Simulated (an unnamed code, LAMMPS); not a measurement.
# Which site? F in place of O in glassy 96B2O3-4CaO (mol %) (117 atoms)

Aim: make F in place of O at several sites of glassy 96B2O3-4CaO (mol %) (117 atoms), relax each, and compare their energies.

Program: the unnamed code. Level of theory: Kohn-Sham DFT, PBE, PAW (set soft_2), plane waves. Results are calculated unless marked as measured.

### Step 1. The starting structure

The cell holds 117 atoms: 46 B, 1 Ca and 70 O. Its edges and angles: a = 11.131 Å, b = 11.131 Å, c = 11.131 Å, α = 90.0°, β = 90.0°, γ = 90.0°. 117 atoms (46 B, 1 Ca, 70 O) placed at random at 1.97 g/cm³, melted at 3000 K for 20 ps at fixed volume with the Buckingham and Coulomb pair potential of Guillot and Sator (Geochim. Cosmochim. Acta 71, 1249 (2007)) with the boron terms of Wang et al. (J. Non-Cryst. Solids 498, 294 (2018)). Quenched from 3000 K to 300 K at 1000 K/ps and fixed volume, held 10 ps at zero pressure, then minimised at fixed cell.

Limits known from the start: The quench rate of 1000 K/ps is orders of magnitude faster than experiment, which tends to freeze in extra defects. The network of bonds at the start is that of the classical potential that made the cell, and needn't be the one that DFT or experiment would give. Sampling is at Γ alone, for a cell whose shortest periodic width is 11 Å.

### Step 2. Single point at the start

A single point comes first, to see the forces before anything moves.

The input, input.yaml:

```yaml
crystal:
  lattice:
    - [11.13139, 0.0, 0.0]
    - [0.0, 11.13139, 0.0]
    - [0.0, 0.0, 11.13139]
  atoms:
    - { symbol: B, position: [0.29335, 0.07234, 0.71325] }
    - { symbol: B, position: [0.96791, 0.99611, 0.62826] }
    - { symbol: B, position: [0.23014, 0.32969, 0.56512] }
    - { symbol: B, position: [0.79163, 0.2946, 0.75312] }
    - { symbol: B, position: [0.57508, 0.25932, 0.18027] }
    - { symbol: B, position: [0.32516, 0.24564, 0.16392] }
    - { symbol: B, position: [0.24671, 0.5148, 0.73111] }
    - { symbol: B, position: [0.64165, 0.5356, 0.62042] }
    - { symbol: B, position: [0.72671, 0.43377, 0.94042] }
    - { symbol: B, position: [0.60815, 0.60532, 0.85057] }
    - { symbol: B, position: [0.25322, 0.67193, 0.55273] }
    - { symbol: B, position: [0.68193, 0.87398, 0.3228] }
    - { symbol: B, position: [0.52448, 0.01689, 0.42442] }
    - { symbol: B, position: [0.34632, 0.9084, 0.53592] }
    - { symbol: B, position: [0.90569, 0.80471, 0.03147] }
    - { symbol: B, position: [0.99986, 0.14382, 0.03453] }
    - { symbol: B, position: [0.42697, 0.21653, 0.8483] }
    - { symbol: B, position: [0.72632, 0.95573, 0.9714] }
    - { symbol: B, position: [0.5914, 0.50851, 0.28703] }
    - { symbol: B, position: [0.12313, 0.85625, 0.30086] }
    - { symbol: B, position: [0.01298, 0.61813, 0.52201] }
    - { symbol: B, position: [0.08636, 0.00183, 0.84262] }
    - { symbol: B, position: [0.2031, 0.44292, 0.24738] }
    - { symbol: B, position: [0.94181, 0.47108, 0.70723] }
    - { symbol: B, position: [0.52747, 0.84002, 0.86004] }
    - { symbol: B, position: [0.3698, 0.19303, 0.43923] }
    - { symbol: B, position: [0.4858, 0.8024, 0.21622] }
    - { symbol: B, position: [0.97623, 0.40422, 0.31065] }
    - { symbol: B, position: [0.72694, 0.18562, 0.3553] }
    - { symbol: B, position: [0.36531, 0.88916, 0.03888] }
    - { symbol: B, position: [0.23362, 0.07706, 0.26845] }
    - { symbol: B, position: [0.12399, 0.85324, 0.0099] }
    - { symbol: B, position: [0.63578, 0.17624, 0.96991] }
    - { symbol: B, position: [0.44628, 0.53699, 0.47364] }
    - { symbol: B, position: [0.78385, 0.48401, 0.4329] }
    - { symbol: B, position: [0.2876, 0.67237, 0.26204] }
    - { symbol: B, position: [0.60786, 0.91087, 0.65581] }
    - { symbol: B, position: [0.94933, 0.13402, 0.26974] }
    - { symbol: B, position: [0.82154, 0.81325, 0.6487] }
    - { symbol: B, position: [0.90513, 0.78755, 0.39363] }
    - { symbol: B, position: [0.90286, 0.35492, 0.0772] }
    - { symbol: B, position: [0.34478, 0.43321, 0.93116] }
    - { symbol: B, position: [0.89709, 0.6642, 0.83514] }
    - { symbol: B, position: [0.69483, 0.13463, 0.5959] }
    - { symbol: B, position: [0.05492, 0.17756, 0.48119] }
    - { symbol: B, position: [0.54197, 0.51292, 0.04446] }
    - { symbol: Ca, position: [0.28237, 0.82271, 0.77148] }
    - { symbol: O, position: [0.98908, 0.52869, 0.60676] }
    - { symbol: O, position: [0.24275, 0.864, 0.04718] }
    - { symbol: O, position: [0.02632, 0.1801, 0.35851] }
    - { symbol: O, position: [0.1272, 0.26393, 0.53601] }
    - { symbol: O, position: [0.48013, 0.1336, 0.43822] }
    - { symbol: O, position: [0.81718, 0.8937, 0.03169] }
    - { symbol: O, position: [0.99538, 0.00511, 0.74982] }
    - { symbol: O, position: [0.42128, 0.88035, 0.9268] }
    - { symbol: O, position: [0.57794, 0.50514, 0.16262] }
    - { symbol: O, position: [0.29152, 0.79787, 0.55171] }
    - { symbol: O, position: [0.64442, 0.24939, 0.28403] }
    - { symbol: O, position: [0.6305, 0.52138, 0.94836] }
    - { symbol: O, position: [0.71938, 0.17873, 0.4807] }
    - { symbol: O, position: [0.79127, 0.83021, 0.36312] }
    - { symbol: O, position: [0.26918, 0.49526, 0.85306] }
    - { symbol: O, position: [0.70471, 0.51695, 0.34026] }
    - { symbol: O, position: [0.00731, 0.84275, 0.34637] }
    - { symbol: O, position: [0.95186, 0.25872, 0.0124] }
    - { symbol: O, position: [0.62927, 0.02816, 0.61488] }
    - { symbol: O, position: [0.17258, 0.9702, 0.28311] }
    - { symbol: O, position: [0.20308, 0.03575, 0.7914] }
    - { symbol: O, position: [0.33737, 0.59689, 0.48447] }
    - { symbol: O, position: [0.82694, 0.13626, 0.29703] }
    - { symbol: O, position: [0.23223, 0.41634, 0.65488] }
    - { symbol: O, position: [0.25207, 0.34509, 0.18561] }
    - { symbol: O, position: [0.5375, 0.17675, 0.89189] }
    - { symbol: O, position: [0.63848, 0.89305, 0.90713] }
    - { symbol: O, position: [0.01118, 0.08049, 0.54746] }
    - { symbol: O, position: [0.69757, 0.82555, 0.63253] }
    - { symbol: O, position: [0.44957, 0.25432, 0.17942] }
    - { symbol: O, position: [0.2811, 0.13648, 0.36941] }
    [... 33 atom lines left out ...]
    - { symbol: O, position: [0.9214, 0.68263, 0.46307] }
    - { symbol: O, position: [0.81707, 0.43005, 0.02549] }
    - { symbol: O, position: [0.93401, 0.36736, 0.1978] }
    - { symbol: O, position: [0.19873, 0.75777, 0.28429] }
    - { symbol: O, position: [0.37091, 0.31225, 0.90782] }
    - { symbol: O, position: [0.89296, 0.35591, 0.71143] }
kpoints:
  mp_grid: { grid: [1, 1, 1] }
hamiltonian:
  xc: pbe
scf:
  occupations: { method: fermi_dirac, width: 0.05 }
output:
  forces: true
```

The run is started by

```bash
$ dft run input.yaml --threads 4 --pin off --max-ram 8192MiB --backend cpu --events-out ev --progress --plain --runs-dir out
```

Numbers of over 12 decimals in the logs are rounded to 6 here.

The log of the run:

```text
Engine: dft, aarch64-unknown-linux-gnu
Pseudopotentials: kind: paw
Pseudopotential: B, paw, valence charge 3, recommended cutoff 420 eV (normal), B.paw
Pseudopotential: Ca, paw, valence charge 10, recommended cutoff 420 eV (normal), Ca.paw
Pseudopotential: O, paw, valence charge 6, recommended cutoff 420 eV (normal), O.paw
[... 5 lines on functional and potentials left out ...]
Crystal: 117 atoms, lattice volume = 1379.267 Å³
Basis set: ecut = 420 eV, 26961 PW (Γ), exchange–correlation on 150×150×150 points (8 copies of the dense FFT grid, shifted against one another)
Bands: 401, of which v1, the nominal top of the filled ones, is band 284 counted from 1 (283 counted from 0)
Symmetry: 1 space group operations
Space group: P1 (ITA 1), of the structure as read, at distance tolerance 1.1e-4 Å
k-points: 1
[... 7 lines on functional and potentials left out ...]
Initial density: superposition of atomic densities (neutral atoms: chi_scale 0, normalization atom), corrected by the library's trained network
Initial wavefunctions: pseudopotential atomic-orbital guess
Functional: x = pbe(κ = 0.804, μ = 0.219515), c = pbe(β = 0.066725)
SCF iter   1: F=—  HF=-48796.990851 eV  |F-HF|=—  |Δ(HF+E_count)|=         —  Δρ=4.03e-3  dr2=2.09e-1  ethr=1.77e-3  ⟨swp⟩=8.0  Hψ=1953  notcnv=0  defer=62
preconditioner: auto → Resta (q_TF=auto, 2.353 Å⁻¹)  ε∞=3.1  [insulator: Δε(μ)=3.845 eV  Ē_g=16.560 eV  σ=0.050 eV  W_gap=1.00  n_scr=304 (ndim 8)  ℏωp=23.8 eV  f_vac=0.192  D(μ)=0.00/eV (n_scr^D=0)  ε∞_Penn≈3.1]
SCF iter   2: F=—  HF=-48796.984329 eV  |F-HF|=—  |Δ(HF+E_count)|=   6.52e-3  Δρ=1.94e-3  dr2=4.18e-2  ethr=3.68e-5  ⟨swp⟩=2.0  Hψ=676  notcnv=0  defer=110
SCF iter   3: F=—  HF=-48796.989542 eV  |F-HF|=—  |Δ(HF+E_count)|=   5.21e-3  Δρ=7.90e-4  dr2=1.05e-2  ethr=7.35e-6  ⟨swp⟩=2.0  Hψ=569  notcnv=0  defer=38
automatic band count: iteration 3 solves 329 bands in place of 401: the levels show a gap, and the empty bands left out lie too high to hold charge; the band table lists the bands solved (type scf.n_extra_bands for more)
SCF iter   4: F=—  HF=-48796.988901 eV  |F-HF|=—  |Δ(HF+E_count)|=   6.41e-4  Δρ=2.11e-4  dr2=7.51e-4  ethr=1.85e-6  ⟨swp⟩=2.0  Hψ=569  notcnv=0  defer=38
SCF iter   5: F=—  HF=-48796.988936 eV  |F-HF|=—  |Δ(HF+E_count)|=   3.45e-5  Δρ=1.19e-4  dr2=1.62e-4  ethr=1.32e-7  ⟨swp⟩=2.0  Hψ=571  notcnv=0  defer=38
SCF iter   6: F=—  HF=-48796.988939 eV  |F-HF|=—  |Δ(HF+E_count)|=   3.66e-6  Δρ=3.27e-5  dr2=1.38e-5  ethr=2.85e-8  ⟨swp⟩=2.0  Hψ=570  notcnv=0  defer=38
SCF iter   7: F=—  HF=-48796.986108 eV  |F-HF|=—  |Δ(HF+E_count)|=   2.83e-3  Δρ=1.37e-5  dr2=2.24e-6  ethr=2.44e-9  ⟨swp⟩=2.0  Hψ=613  notcnv=0  defer=41
SCF iter   8: F=—  HF=-48796.986108 eV  |F-HF|=—  |Δ(HF+E_count)|=   1.73e-7  Δρ=5.54e-6  dr2=3.56e-7  ethr=3.95e-10  ⟨swp⟩=2.0  Hψ=571  notcnv=0  defer=41
SCF iter   9: F=-48796.986108 eV  HF=-48796.986108 eV  |F-HF|=2.46e-9  |Δ(HF+E_count)|=   4.05e-8  Δρ=1.31e-6  dr2=2.85e-8  ethr=1.76e-11  ⟨swp⟩=4.0  Hψ=1111  notcnv=0
SCF 1 converged in 9 iterations: F = -48796.986108 eV  dr2 = 2.85e-8
  greatest PAW one-centre occupation: 0.995 electrons in one spin orbital (limit 2), on the Ca atom at site 46 (counted from 0), in its partial waves of l = 0
SCF converged after 9 iterations
Free energy (F): -48796.986108 eV
Harris-Foulkes:  -48796.986108 eV  (|F-HF|=2.46e-9)
Internal energy: -48796.986108 eV  (E = F + TS)
E sigma→0 (E₀):  -48796.986108 eV
Fermi energy:    3.749708 eV
--- Per-component energies (eV) ---
  E_band       = -3695.810397
  E_kinetic    = 14750.789595
  E_local      = -42120.401492  (includes V_loc(G=0)·N_el)
  E_nonlocal   = 3958.678432
  E_hartree    = 15429.588775
  E_xc         = -6680.845451
  E_vxc        = -8383.030814  (∫ρ·V_xc dr)
  E_paw        = -15602.211205  (= ΣΔE_a)
  E_vpaw       = -2761.208078  (= ΣTr[D̂ρ^β])
  E_aug_tail   = 0.179389  (compensation charges beyond the density's cutoff)
  E_ewald      = -18532.764151
  E_smearing   = -0.000000  (= −TS)
  E_closure    = -0.000000  (closes the sum)
  Σ components = -48796.986108   (vs F -48796.986108, Δ=0.00e0)
--- Forces (eV/Å), atoms counted from 1 ---
  atom   1  B     -0.72692562    -0.39534319     1.43229426
  atom   2  B      1.04208978     0.25020003     1.84234637
  atom   3  B     -0.40291028    -0.88192629    -0.25897280
  atom   4  B      0.39380879     1.01589319    -1.08320488
  atom   5  B     -0.11340573    -1.64730116    -0.32615613
  atom   6  B      0.11382726     0.12796338     2.07096747
  atom   7  B      0.93733910    -0.61359219    -1.49477078
  atom   8  B     -1.26308070    -0.16219133    -1.89856912
  atom   9  B      3.82170213    -3.18948994    -0.15127908
  atom  10  B     -1.58309325     2.98995476    -3.27333376
  atom  11  B     -0.39280728    -1.90613464    -0.50286553
  atom  12  B     -0.90311071    -0.73855936     0.67423703
  atom  13  B     -1.52921272    -0.25894180    -0.01208505
  atom  14  B      0.69485427    -0.05165692     0.03927869
[...]
atom 116  O     -0.41360316     0.55088428     0.23777937
  atom 117  O      0.27017734    -0.27442845    -0.36897547
  max |Σ_I F_I| component: 6.74e-5 eV/Å
```

The job ended after 14 s (4 threads of Arm Neoverse V1, shared host; peak memory 1.8 GiB).

The r.m.s. force at the start is 0.90 eV/Å.

### Step 3. Relaxation

With the cell held, the atoms are moved downhill towards a nearby minimum.

The input, input.yaml:

```yaml
crystal:
  lattice:
    - [11.13139, 0.0, 0.0]
    - [0.0, 11.13139, 0.0]
    - [0.0, 0.0, 11.13139]
  atoms:
    [... the 117 atom lines of step 2 ...]
kpoints:
  mp_grid: { grid: [1, 1, 1] }
hamiltonian:
  xc: pbe
scf:
  occupations: { method: fermi_dirac, width: 0.05 }
output:
  forces: true
relax:
  f_tol: 0.05
  max_steps: 120
```

The log of the run:

```text
[...]
Crystal: 117 atoms, lattice volume = 1379.267 Å³
Basis set: ecut = 420 eV, 26961 PW (Γ), exchange–correlation on 150×150×150 points (8 copies of the dense FFT grid, shifted against one another)
Bands: 401, of which v1, the nominal top of the filled ones, is band 284 counted from 1 (283 counted from 0)
Symmetry: 1 space group operations
[...]
k-points: 1
[...]
SCF iter   1: F=—  HF=-48796.990851 eV  |F-HF|=—  |Δ(HF+E_count)|=         —  Δρ=4.03e-3  dr2=2.09e-1  ethr=1.77e-3  ⟨swp⟩=8.0  Hψ=1953  notcnv=0  defer=62
[...]
SCF iter   6: F=-48796.986104 eV  HF=-48796.986103 eV  |F-HF|=7.52e-7  |Δ(HF+E_count)|=   3.00e-6  Δρ=3.27e-5  dr2=1.39e-5  ethr=1.10e-8  ⟨swp⟩=3.0  Hψ=1187  notcnv=0
SCF 1 converged in 6 iterations: F = -48796.986104 eV  dr2 = 1.39e-5
[...]
relax step   1: F+E_penalty+E_count = -48796.98610409 eV  Δ(F+E_penalty+E_count) = +0.000e0 eV  max|allowed force component| = 3.821e0 eV/Å  Δτ_max = 0.0000 Å  (6 SCF iters, dr2 threshold 6.25e-5 eV, accepted)
[...]
relax step   2: F+E_penalty+E_count = -48801.65589111 eV  Δ(F+E_penalty+E_count) = -4.670e0 eV  max|allowed force component| = 2.117e0 eV/Å  Δτ_max = 0.1949 Å  (7 SCF iters, dr2 threshold 1.00e-4 eV, accepted)
[...]
relax step   3: F+E_penalty+E_count = -48803.92071513 eV  Δ(F+E_penalty+E_count) = -2.265e0 eV  max|allowed force component| = 6.895e-1 eV/Å  Δτ_max = 0.1948 Å  (7 SCF iters, dr2 threshold 1.00e-4 eV, accepted)
relax step   4: F+E_penalty+E_count = -48805.18234548 eV  Δ(F+E_penalty+E_count) = -1.262e0 eV  max|allowed force component| = 5.945e-1 eV/Å  Δτ_max = 0.2000 Å  (7 SCF iters, dr2 threshold 5.04e-5 eV, accepted)
relax step   5: F+E_penalty+E_count = -48806.00200894 eV  Δ(F+E_penalty+E_count) = -8.197e-1 eV  max|allowed force component| = 5.247e-1 eV/Å  Δτ_max = 0.1949 Å  (7 SCF iters, dr2 threshold 3.75e-5 eV, accepted)
relax step   6: F+E_penalty+E_count = -48806.42114760 eV  Δ(F+E_penalty+E_count) = -4.191e-1 eV  max|allowed force component| = 4.494e-1 eV/Å  Δτ_max = 0.2000 Å  (7 SCF iters, dr2 threshold 1.00e-4 eV, accepted)
relax step   7: F+E_penalty+E_count = -48806.86516424 eV  Δ(F+E_penalty+E_count) = -4.440e-1 eV  max|allowed force component| = 4.715e-1 eV/Å  Δτ_max = 0.2000 Å  (7 SCF iters, dr2 threshold 1.00e-4 eV, accepted)
relax step   8: F+E_penalty+E_count = -48807.15400036 eV  Δ(F+E_penalty+E_count) = -2.888e-1 eV  max|allowed force component| = 3.213e-1 eV/Å  Δτ_max = 0.1936 Å  (6 SCF iters, dr2 threshold 1.00e-4 eV, accepted)
relax step   9: F+E_penalty+E_count = -48807.35786496 eV  Δ(F+E_penalty+E_count) = -2.039e-1 eV  max|allowed force component| = 3.323e-1 eV/Å  Δτ_max = 0.2000 Å  (7 SCF iters, dr2 threshold 4.80e-5 eV, accepted)
relax step  10: F+E_penalty+E_count = -48807.42002630 eV  Δ(F+E_penalty+E_count) = -6.216e-2 eV  max|allowed force component| = 4.175e-1 eV/Å  Δτ_max = 0.1792 Å  (6 SCF iters, dr2 threshold 5.13e-5 eV, accepted)
relax step  11: F+E_penalty+E_count = -48807.53620044 eV  Δ(F+E_penalty+E_count) = -1.162e-1 eV  max|allowed force component| = 3.029e-1 eV/Å  Δτ_max = 0.2000 Å  (6 SCF iters, dr2 threshold 1.00e-4 eV, accepted)
relax step  12: F+E_penalty+E_count = -48807.59036698 eV  Δ(F+E_penalty+E_count) = -5.417e-2 eV  max|allowed force component| = 2.789e-1 eV/Å  Δτ_max = 0.0978 Å  (6 SCF iters, dr2 threshold 4.83e-5 eV, accepted)
relax step  13: F+E_penalty+E_count = -48807.62868881 eV  Δ(F+E_penalty+E_count) = -3.832e-2 eV  max|allowed force component| = 3.266e-1 eV/Å  Δτ_max = 0.0976 Å  (6 SCF iters, dr2 threshold 4.09e-5 eV, accepted)
relax step  14: F+E_penalty+E_count = -48807.68713717 eV  Δ(F+E_penalty+E_count) = -5.845e-2 eV  max|allowed force component| = 5.674e-1 eV/Å  Δτ_max = 0.2000 Å  (7 SCF iters, dr2 threshold 9.04e-5 eV, accepted)
relax step  15: F+E_penalty+E_count = -48807.79604380 eV  Δ(F+E_penalty+E_count) = -1.089e-1 eV  max|allowed force component| = 3.726e-1 eV/Å  Δτ_max = 0.2000 Å  (6 SCF iters, dr2 threshold 1.00e-4 eV, accepted)
relax step  16: F+E_penalty+E_count = -48807.82175932 eV  Δ(F+E_penalty+E_count) = -2.572e-2 eV  max|allowed force component| = 1.966e-1 eV/Å  Δτ_max = 0.2000 Å  (6 SCF iters, dr2 threshold 5.99e-5 eV, accepted)
relax step  17: F+E_penalty+E_count = -48807.86108021 eV  Δ(F+E_penalty+E_count) = -3.932e-2 eV  max|allowed force component| = 1.189e-1 eV/Å  Δτ_max = 0.0722 Å  (6 SCF iters, dr2 threshold 1.08e-5 eV, accepted)
relax step  18: F+E_penalty+E_count = -48807.87021562 eV  Δ(F+E_penalty+E_count) = -9.135e-3 eV  max|allowed force component| = 1.197e-1 eV/Å  Δτ_max = 0.0459 Å  (6 SCF iters, dr2 threshold 3.93e-6 eV, accepted)
relax step  19: F+E_penalty+E_count = -48807.87581400 eV  Δ(F+E_penalty+E_count) = -5.598e-3 eV  max|allowed force component| = 2.305e-1 eV/Å  Δτ_max = 0.0652 Å  (7 SCF iters, dr2 threshold 5.24e-6 eV, accepted)
relax step  20: F+E_penalty+E_count = -48807.88747246 eV  Δ(F+E_penalty+E_count) = -1.166e-2 eV  max|allowed force component| = 1.044e-1 eV/Å  Δτ_max = 0.0316 Å  (5 SCF iters, dr2 threshold 5.31e-5 eV, accepted)
relax step  21: F+E_penalty+E_count = -48807.90693255 eV  Δ(F+E_penalty+E_count) = -1.946e-2 eV  max|allowed force component| = 1.908e-1 eV/Å  Δτ_max = 0.2000 Å  (9 SCF iters, accepted)
relax step  22: F+E_penalty+E_count = -48807.91929963 eV  Δ(F+E_penalty+E_count) = -1.237e-2 eV  max|allowed force component| = 1.373e-1 eV/Å  Δτ_max = 0.0297 Å  (5 SCF iters, dr2 threshold 7.47e-6 eV, accepted)
relax step  23: F+E_penalty+E_count = -48807.97730362 eV  Δ(F+E_penalty+E_count) = -5.800e-2 eV  max|allowed force component| = 2.177e-1 eV/Å  Δτ_max = 0.2000 Å  (7 SCF iters, dr2 threshold 9.76e-6 eV, accepted)
relax step  24: F+E_penalty+E_count = -48808.03531740 eV  Δ(F+E_penalty+E_count) = -5.801e-2 eV  max|allowed force component| = 3.109e-1 eV/Å  Δτ_max = 0.2000 Å  (6 SCF iters, dr2 threshold 2.45e-5 eV, accepted)
relax step  25: F+E_penalty+E_count = -48808.05516855 eV  Δ(F+E_penalty+E_count) = -1.985e-2 eV  max|allowed force component| = 6.223e-1 eV/Å  Δτ_max = 0.1314 Å  (5 SCF iters, dr2 threshold 9.67e-5 eV, accepted)
relax step  26: F+E_penalty+E_count = -48808.14164563 eV  Δ(F+E_penalty+E_count) = -8.648e-2 eV  max|allowed force component| = 1.608e-1 eV/Å  Δτ_max = 0.2000 Å  (6 SCF iters, dr2 threshold 1.00e-4 eV, accepted)
relax step  27: F+E_penalty+E_count = -48808.13991758 eV  Δ(F+E_penalty+E_count) = +1.728e-3 eV  max|allowed force component| = 1.456e-1 eV/Å  Δτ_max = 0.0363 Å  (8 SCF iters, rejected (line search))
relax step  28: F+E_penalty+E_count = -48808.14874561 eV  Δ(F+E_penalty+E_count) = -7.100e-3 eV  max|allowed force component| = 7.521e-2 eV/Å  Δτ_max = 0.0177 Å  (8 SCF iters, accepted)
[...]
relax step  29: F+E_penalty+E_count = -48808.16471633 eV  Δ(F+E_penalty+E_count) = -1.597e-2 eV  max|allowed force component| = 4.287e-2 eV/Å  Δτ_max = 0.1000 Å  (8 SCF iters, accepted)
SCF converged after 8 iterations
Free energy (F): -48808.164716 eV
[...]
Internal energy: -48808.164716 eV  (E = F + TS)
E sigma→0 (E₀):  -48808.164716 eV
Fermi energy:    3.822155 eV
[...]
--- Forces (eV/Å), atoms counted from 1 ---
  atom   1  B     -0.00138267    -0.01901745    -0.00081637
  atom   2  B      0.00411554    -0.00107503     0.00132482
  atom   3  B     -0.00748849     0.01305220     0.00532285
  atom   4  B      0.00602517    -0.00189815     0.00629411
  atom   5  B      0.03619005    -0.00002949    -0.01487869
  atom   6  B      0.00821066    -0.03098606     0.00013055
  atom   7  B      0.00571366     0.00586860    -0.01829712
  atom   8  B     -0.01863558    -0.00551498    -0.01195705
  atom   9  B     -0.00318265     0.01476267     0.01094844
  atom  10  B     -0.00938047    -0.00887976     0.00414181
  atom  11  B      0.02746891     0.00282639     0.00431613
  atom  12  B     -0.00907211     0.00347718    -0.00553356
  atom  13  B     -0.01456425    -0.01409178     0.00219395
  atom  14  B     -0.00446684     0.03412593    -0.02078624
[...]
atom 116  O     -0.00512800    -0.01116668    -0.01551256
  atom 117  O     -0.00017586    -0.00002315    -0.00218962
  max |Σ_I F_I| component: 9.12e-5 eV/Å
--- Relaxed structure (29 steps of the walk, 28 accepted, 0 SCFs on fresh bases) ---
  F+E_penalty+E_count = -48808.16471633 eV   max|allowed force component| = 4.287e-2 eV/Å
  atoms:
    - { symbol: B, position: [0.345592, 0.059055, 0.764748] }
    - { symbol: B, position: [1.016358, 1.050685, 0.650998] }
    - { symbol: B, position: [0.223652, 0.300541, 0.565840] }
    - { symbol: B, position: [0.805036, 0.309449, 0.728603] }
[...]
- { symbol: O, position: [0.889020, 0.379256, 0.672220] }
```

Elapsed: 5.6 min, on 4 threads; peak memory 1.8 GiB.

The relaxation converged after 29 steps, 11.2 eV below its start, with a largest force component of 0.043 eV/Å.

(Continued in part 2 of 3.)

[Logs are printed without paths, hosts, clocks, repeated set-up lines and the standing remarks that a program may print on its own settings, such as how far it seeks lower states.]

[Hosts, paths, dates, database ids (printed as entryN), source tags and the programs' standing remarks are cut or masked in the printed files.]
